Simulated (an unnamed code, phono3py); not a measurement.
Entries from a set of simulations; values are calculated unless marked as measured.

### CsBr (Pm-3m): solver, mesh and scattering choices in phono3py

It takes space group Pm-3m (No. 221, cubic). The conventional cell has a = 4.139 Å, b = 4.139 Å, c = 4.139 Å, α = 90.00°, β = 90.00°, γ = 90.00°. Nearest to Cs lie 8 Br at 3.58 Å. Br has 8 Cs at 3.58 Å nearest. Farther neighbours and most contacts between anions are not listed.

* method: DFT LDA, scalar-relativistic, plane waves, PAW; phono3py on the unnamed code's force constants (and 1 further level or step)
* program: phono3py 4.10.0 and the unnamed code
* settings of one run: third order supercell 3×3×3, 6×6×6 supercell, pair cutoff 4.289 Å, dipole term on, q-mesh of the transport sums 15×15×15, isotopes natural, solver RTA, delta function tetrahedron
* cost: 20 runs, 7.3 min in all on 8 threads of Intel Xeon at 2.70GHz, shared host (the runs of this entry)
* notes: The database entry behind the starting cell differs from later determinations by our own check (0.1 to 0.3 % short, probably kX units). The last step of the mesh series (17 to 23) moves κ at 300 K by -4.3 %, while the coarsest mesh gives 91 % of the densest value.
* κ at 300 K, RTA, natural isotopes, mesh 15×15×15: 1.82 W/m/K
* κ at 300 K, RTA, pure, mesh 15×15×15: 1.82 W/m/K
* κ at 300 K, LBTE, mesh 15×15×15: 1.90 W/m/K
* κ at 300 K, with coherences, mesh 15×15×15: 1.85 W/m/K
* κ at 300 K, no dipole term, mesh 15×15×15: 1.83 W/m/K

On these constants κ of CsBr at 300 K is 1.82 W/(m K) in the base run, by relaxation time; smearing and coherences move that between 1.63 and 1.87. The full solution gives 1.90 W/(m K) (phono3py, mesh 15×15×15). On the same constants and mesh the unnamed code's figure, which includes its coherence part, and phono3py's, which doesn't, differ by up to 4.2 %; with phono3py's own coherence part added, which is defined differently, the largest difference is 0.61 %.

[Hosts, paths, dates, database ids (printed as entryN), source tags and the programs' standing remarks are cut or masked in the printed files.]

[A step with changed settings may run another functional than the one named; its input shows which.]
